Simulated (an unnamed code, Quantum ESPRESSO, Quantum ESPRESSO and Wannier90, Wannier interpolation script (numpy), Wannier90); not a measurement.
# Berry curvature and Hall response of MnPt3

Wanted: a Wannier model of MnPt3 with spin–orbit coupling, checked against the run, and its Hall response.

Method: PBE, plane waves, spinors with spin–orbit coupling; Wannier interpolation, in Quantum ESPRESSO and Wannier90.

### 1. Starting point

It takes space group Pm-3m (No. 221, cubic). The conventional cell has a = 3.900 Å, b = 3.900 Å, c = 3.900 Å, α = 90.00°, β = 90.00°, γ = 90.00°. Nearest to Mn lie 12 Pt at 2.76 Å. Pt has 4 Mn at 2.76 Å and 8 Pt at 2.76 Å nearest. Farther neighbours are not listed.

Coordinates:

```cif
data_structure
_symmetry_space_group_name_H-M 'P 1'
_symmetry_Int_Tables_number 1
_cell_length_a 3.9000
_cell_length_b 3.9000
_cell_length_c 3.9000
_cell_angle_alpha 90.000
_cell_angle_beta 90.000
_cell_angle_gamma 90.000
_cell_volume 59.32
loop_
_atom_site_label
_atom_site_type_symbol
_atom_site_fract_x
_atom_site_fract_y
_atom_site_fract_z
_atom_site_occupancy
Mn1 Mn 0.00000 0.00000 0.00000 1
Pt2 Pt 0.00000 0.50000 0.50000 1
Pt3 Pt 0.50000 0.00000 0.50000 1
Pt4 Pt 0.50000 0.50000 0.00000 1
```

The cell is taken from the Crystallography Open Database. 

### 2. Self-consistent run

Without spin–orbit coupling the anomalous Hall conductivity of a collinear magnet vanishes, so the run uses two-component states. It also sets the energy scale for the windows of the Wannier step. With the coupling on, the direction of the moments lowers the symmetry and decides which components may be finite.

Starting order: parallel moments, majority spin along (0.58, 0.58, 0.58).

Input file scf.in:

```
&control
  calculation = 'scf', prefix = 'w', outdir = './tmp', pseudo_dir = './pseudo'
/
&system
  ibrav = 0, nat = 4, ntyp = 2
  ecutwfc = 82
  occupations = 'smearing', smearing = 'fd', degauss = 0.003675
  nbnd = 107
  noncolin = .true., lspinorb = .true.
  starting_magnetization(1) = 0.350, angle1(1) = 54.7356, angle2(1) = 45.0000
/
&electrons
  conv_thr = 1e-09, mixing_beta = 0.4, mixing_mode = 'plain', electron_maxstep = 100
/
CELL_PARAMETERS angstrom
 3.90000000 0.00000000 0.00000000
 0.00000000 3.90000000 0.00000000
 0.00000000 0.00000000 3.90000000
ATOMIC_SPECIES
 Mn 1.0 Mn.upf
 Pt 1.0 Pt.upf
ATOMIC_POSITIONS crystal
 Mn 0.00000000 0.00000000 0.00000000
 Pt 0.00000000 0.50000000 0.50000000
 Pt 0.50000000 0.00000000 0.50000000
 Pt 0.50000000 0.50000000 0.00000000
K_POINTS automatic
 6 6 6 0 0 0
```

On the command line:

```
> OMP_NUM_THREADS=1 mpirun -n 8 pw.x -nk 8 -in scf.in > scf.out
```

The log of the run:

```text
[excerpt: banner, timings and solver notes left out]
Program PWSCF v.7.5 starts
     bravais-lattice index     =            0
     lattice parameter (alat)  =       7.3699  a.u.
     unit-cell volume          =     400.3045 (a.u.)^3
     number of atoms/cell      =            4
     number of atomic types    =            2
     number of electrons       =        69.00
     number of Kohn-Sham states=          107
     kinetic-energy cutoff     =      82.0000  Ry
     charge density cutoff     =     328.0000  Ry
     scf convergence threshold =      1.0E-09
     mixing beta               =       0.4000
     number of iterations used =            8  plain     mixing
     Exchange-correlation= PBE
                           (   1   4   3   4   0   0   0)
     Noncollinear calculation with spin-orbit
     celldm(1)=   7.369932  celldm(2)=   0.000000  celldm(3)=   0.000000
     celldm(4)=   0.000000  celldm(5)=   0.000000  celldm(6)=   0.000000
     crystal axes: (cart. coord. in units of alat)
               a(1) = (   1.000000   0.000000   0.000000 )
               a(2) = (   0.000000   1.000000   0.000000 )
               a(3) = (   0.000000   0.000000   1.000000 )
     reciprocal axes: (cart. coord. in units 2 pi/alat)
               b(1) = (  1.000000  0.000000  0.000000 )
               b(2) = (  0.000000  1.000000  0.000000 )
               b(3) = (  0.000000  0.000000  1.000000 )
     PseudoPot. # 1 for Mn read from file:
     ./pseudo/Mn.upf
     Pseudo is Norm-conserving + core correction, Zval = 15.0
     Generated using ONCVPSP code by D. R. Hamann
     PseudoPot. # 2 for Pt read from file:
     ./pseudo/Pt.upf
     Pseudo is Norm-conserving + core correction, Zval = 18.0
     Generated using ONCVPSP code by D. R. Hamann
     atomic species   valence    mass     pseudopotential
     Mn               15.00     1.00000     Mn( 1.00)
     Pt               18.00     1.00000     Pt( 1.00)
     12 Sym. Ops., with inversion, found
   Cartesian axes
     site n.     atom                  positions (alat units)
         1        Mn     tau(   1) = (   0.0000000   0.0000000   0.0000000  )
         2        Pt     tau(   2) = (   0.0000000   0.5000000   0.5000000  )
         3        Pt     tau(   3) = (   0.5000000   0.0000000   0.5000000  )
         4        Pt     tau(   4) = (   0.5000000   0.5000000   0.0000000  )
     number of k points=    32  Fermi-Dirac smearing, width (Ry)=  0.0037
                       cart. coord. in units 2pi/alat
[... cut ...]
    23.4041  23.5666  23.6706  23.9271  23.9770  24.7498  24.8239  25.0385
    27.6662  27.6801  28.1977  28.2024  28.8517  29.5225  31.7540  32.3502
    36.4265  36.4566  36.6510  36.7971  36.8738  36.9521  37.5969  37.6420
    38.0986  38.2011  38.7572  38.8406  39.2226  39.3841  39.5864  39.6611
    39.7005  39.8787  40.5268
          k =-0.3333-0.5000 0.3333 (  5018 PWs)   bands (ev):
   -76.7051 -76.7020 -76.6990 -76.6215 -76.6185 -76.6154 -59.2795 -55.4737
   -41.9708 -41.9619 -41.9530 -41.9417 -41.9325 -41.9232 -28.6700 -28.2726
   -27.7555 -27.2032 -27.1525 -27.1413 -27.1126 -27.0191 -27.0049 -26.9829
   -26.9792 -26.8679 -26.8307 -26.8189 -26.8006 -24.4506 -24.0474 -23.7045
    14.7947  14.9281  15.0145  15.2041  15.2696  15.4072  15.4838  15.6192
    17.2014  17.2637  17.2879  17.3328  17.8728  18.0004  18.0570  18.2240
    18.4191  18.4482  18.5124  18.5826  18.7002  18.7763  18.8547  18.9899
    19.1111  19.2094  19.3248  19.3717  19.5689  20.0680  20.2884  20.7242
    21.0804  21.1165  21.3659  21.4990  21.5606  21.6900  21.8396  22.9174
    23.1069  23.4187  23.5434  23.9534  24.0656  24.1085  25.0003  25.0870
    26.8909  27.4178  27.5787  28.2276  29.4756  29.8537  30.3096  31.1667
    36.7085  36.9030  37.0301  37.0367  37.0816  37.1474  37.3693  37.4023
    37.5709  38.1527  38.6109  38.6504  39.6783  39.9417  40.1856  40.2874
    40.4802  40.5399  41.3555
     the Fermi energy is    21.7136 ev
!    total energy              =   -1002.79961818 Ry
     estimated scf accuracy    <          2.4E-10 Ry
     smearing contrib. (-TS)   =      -0.00243034 Ry
     internal energy E=F+TS    =   -1002.79718784 Ry
     The total energy is F=E-TS. E is the sum of the following terms:
     one-electron contribution =    -249.01720404 Ry
     hartree contribution      =     168.59549395 Ry
     xc contribution           =    -179.85140753 Ry
     ewald contribution        =    -742.52407023 Ry
     total magnetization       =     2.38     2.38     2.38 Bohr mag/cell
     absolute magnetization    =     4.38 Bohr mag/cell
     convergence has been achieved in  13 iterations
     XML data file, charge density, pseudopotentials, collected wavefunctions
     Called by init_run:
     Called by electrons:
     Called by c_bands:
     Called by *egterg:
     Called by h_psi:
                                        0.00s GPU  (     222 calls)
     General routines
     Parallel routines
=------------------------------------------------------------------------------=
   JOB DONE.
=------------------------------------------------------------------------------=
=------------------------------------------------------------------------------=
   JOB DONE.
=------------------------------------------------------------------------------=
```

Elapsed: 4.6 min, on 8 MPI ranks of Arm Neoverse N1, shared host; 36 min of CPU time.

Read from the output:

```yaml
fermi_energy: 21.71 eV
magnetization: 2.38, 2.38, 2.38 μB
absolute_magnetization: 4.38 μB
```

Spin moment in the sphere by atom:

| atom | x (μB) | y (μB) | z (μB) | size |
| --- | --- | --- | --- | --- |
| Mn1 | 2.18 | 2.18 | 2.18 | 3.77 |
| Pt2 | 0.06 | 0.07 | 0.07 | 0.11 |
| Pt3 | 0.07 | 0.06 | 0.07 | 0.11 |
| Pt4 | 0.07 | 0.07 | 0.06 | 0.11 |

The run ends ferromagnetic, in the typed pattern.

### 3. States along a path

A path that lies mostly off the mesh serves as the test of the interpolation.

Input file bands.in:

```
&control
  calculation = 'bands', prefix = 'w', outdir = './tmp', pseudo_dir = './pseudo', verbosity = 'low'
/
&system
  ibrav = 0, nat = 4, ntyp = 2
  ecutwfc = 82
  occupations = 'smearing', smearing = 'fd', degauss = 0.003675
  nbnd = 107
  noncolin = .true., lspinorb = .true.
  starting_magnetization(1) = 0.350, angle1(1) = 54.7356, angle2(1) = 45.0000
/
&electrons
  conv_thr = 1e-09, mixing_beta = 0.4, mixing_mode = 'plain', electron_maxstep = 100, diago_full_acc = .true.
/
CELL_PARAMETERS angstrom
 3.90000000 0.00000000 0.00000000
 0.00000000 3.90000000 0.00000000
 0.00000000 0.00000000 3.90000000
ATOMIC_SPECIES
 Mn 1.0 Mn.upf
 Pt 1.0 Pt.upf
ATOMIC_POSITIONS crystal
 Mn 0.00000000 0.00000000 0.00000000
 Pt 0.00000000 0.50000000 0.50000000
 Pt 0.50000000 0.00000000 0.50000000
 Pt 0.50000000 0.50000000 0.00000000
K_POINTS crystal_b
6
 0.00000000 0.00000000 0.00000000 10
 0.00000000 0.50000000 0.00000000 10
 0.50000000 0.50000000 0.00000000 10
 0.00000000 0.00000000 0.00000000 10
 0.50000000 0.50000000 0.50000000 10
 0.00000000 0.50000000 0.00000000 10
```

On the command line:

```
> OMP_NUM_THREADS=1 mpirun -n 8 pw.x -nk 8 -in bands.in > bands.out
```

The log of the run:

```text
[excerpt: banner, timings and solver notes left out]
[banner, memory and clock lines left out]
     bravais-lattice index     =            0
     lattice parameter (alat)  =       7.3699  a.u.
     unit-cell volume          =     400.3045 (a.u.)^3
     number of atoms/cell      =            4
     number of atomic types    =            2
     number of electrons       =        69.00
     number of Kohn-Sham states=          107
     kinetic-energy cutoff     =      82.0000  Ry
     charge density cutoff     =     328.0000  Ry
     Exchange-correlation= PBE
[...]
19.6986  19.7126  19.7349  19.7790  19.8092  19.8343  19.8446  19.8498
    19.8955  20.4376  21.0498  21.1196  21.3913  22.2510  22.3655  22.6353
    22.6584  23.2071  23.4869  24.3134  28.4487  28.7297  29.1834  29.1985
    29.2148  29.5041  29.7027  29.8787  30.1522  30.1860  30.2655  30.4196
    32.0586  32.7189  33.6370  33.9391  37.1232  37.2078  38.1211  38.1845
    38.3834  38.4318  38.6769  38.8179  39.2672  39.4438  39.6122  39.6622
    40.0179  40.0454  41.7173
     XML data file, pseudopotentials, collected wavefunctions
                                        0.00s GPU  (     283 calls)
                                        0.00s GPU  (     283 calls)
```

Run time: 4.6 min. Hardware: 8 MPI ranks; 37 min of CPU time.

### 4. States on the Wannier mesh

This interface needs every point of a uniform mesh, without symmetry, and many empty states for the outer window.

Input file nscf.in:

```
&control
  calculation = 'nscf', prefix = 'w', outdir = './tmp', pseudo_dir = './pseudo', verbosity = 'low'
/
&system
  ibrav = 0, nat = 4, ntyp = 2
  ecutwfc = 82
  occupations = 'smearing', smearing = 'fd', degauss = 0.003675
  nbnd = 178
  noncolin = .true., lspinorb = .true.
  starting_magnetization(1) = 0.350, angle1(1) = 54.7356, angle2(1) = 45.0000
  nosym = .true., noinv = .true.
/
&electrons
  conv_thr = 1e-09, mixing_beta = 0.4, mixing_mode = 'plain', electron_maxstep = 100, diago_full_acc = .true.
/
CELL_PARAMETERS angstrom
 3.90000000 0.00000000 0.00000000
 0.00000000 3.90000000 0.00000000
 0.00000000 0.00000000 3.90000000
ATOMIC_SPECIES
 Mn 1.0 Mn.upf
 Pt 1.0 Pt.upf
ATOMIC_POSITIONS crystal
 Mn 0.00000000 0.00000000 0.00000000
 Pt 0.00000000 0.50000000 0.50000000
 Pt 0.50000000 0.00000000 0.50000000
 Pt 0.50000000 0.50000000 0.00000000
K_POINTS crystal
64
 0.0000000000 0.0000000000 0.0000000000 0.01562500
 0.0000000000 0.0000000000 0.2500000000 0.01562500
 0.0000000000 0.0000000000 0.5000000000 0.01562500
 ... (the rest of the uniform mesh)
```

On the command line:

```
> OMP_NUM_THREADS=1 mpirun -n 8 pw.x -nk 8 -in nscf.in > nscf.out
```

The log of the run:

```text
[excerpt: banner, timings and solver notes left out]
[banner, memory and clock lines left out]
     bravais-lattice index     =            0
     lattice parameter (alat)  =       7.3699  a.u.
     unit-cell volume          =     400.3045 (a.u.)^3
     number of atoms/cell      =            4
     number of atomic types    =            2
     number of electrons       =        69.00
     number of Kohn-Sham states=          178
     kinetic-energy cutoff     =      82.0000  Ry
     charge density cutoff     =     328.0000  Ry
[...]
56.4054  56.4900  56.6587  56.6613  58.0785  58.0931  58.3840  58.4421
    58.6082  58.6129  59.0649  59.6922  59.7001  59.9646  59.9777  60.1213
    61.4292  61.6377  61.6773  62.0554  62.1121  62.3421  63.2710  63.4751
    63.6710  63.8373  64.3105  64.3487  64.8701  65.0913  65.1375  65.4617
    65.9657  66.4498
     the Fermi energy is    21.5370 ev
     (compare with:    21.7136 eV, computed in scf)
     XML data file, pseudopotentials, collected wavefunctions
                                        0.00s GPU  (     319 calls)
                                        0.00s GPU  (     319 calls)
```

The job ended after 12 min (8 MPI ranks; 1.6 h of CPU time).

### 5. Overlaps, projections and spin matrices

Overlaps between neighbouring points give spreads and the position operator; the spin matrices serve the spin current.

Input file pw2wan.in:

```
&inputpp
  outdir = './tmp', prefix = 'w', seedname = 'w'
  write_mmn = .true., write_amn = .true., write_spn = .true., spn_formatted = .true.
/
```

On the command line:

```
> OMP_NUM_THREADS=1 mpirun -n 8 pw2wannier90.x -in pw2wan.in > pw2wannier90.out
```

The log of the run:

```text
[excerpt: banner, timings and solver notes left out]
[banner, memory and clock lines left out]
     Reading nscf_save data
     ./tmp/w.save/
     IMPORTANT: XC functional enforced from input :
     Exchange-correlation= PBE
                           (   1   4   3   4   0   0   0)
     Any further DFT definition will be discarded
     Please, verify this is what you really want
     Reading collected, re-writing distributed wavefunctions
      Spin CASE ( non-collinear )
  Wannier mode is: standalone
  -----------------
  *** Reading nnkp
  -----------------
[...]
0.000000    0.000000    0.000000  1  1  1    1.000000
[... cut ...]
  *** Compute  A projections
  Number of local k points =       64
  AMN calculated
  ---------------
  *** Compute  M
  ---------------
  Number of local k points =       64
  MMN calculated
  ------------------
  *** Compute  Spin
  ------------------
  Number of local k points =       64
  SPIN calculated
  *** Orbital terms are not computed
  *** SHC terms are not computed
  ----------------
  *** Write bands
  ----------------
  *** Plot info is not printed
  *** Parity info is not printed
  ------------
  *** Stop pp
  ------------
     Internal routines:
     Internal routines:
```

Run time: 89 s. Hardware: 8 MPI ranks.

(Continued in part 2 of 3.)

[Logs and program files are shortened in this print: banners, set-up blocks, solver, clock and traceback lines can be left out without a mark of their own.]

[Logs are printed without paths, hosts, clocks, repeated set-up lines and the standing remarks that a program may print on its own settings, such as how far it seeks lower states.]

[Hosts, paths, dates, database ids (printed as entryN), source tags and the programs' standing remarks are cut or masked in the printed files.]

[Where a cell is said to come from a database of computed structures, the database is the Materials Project.]

[Lattice constants of own cells that a recipe calls measured were typed without a cited source.]
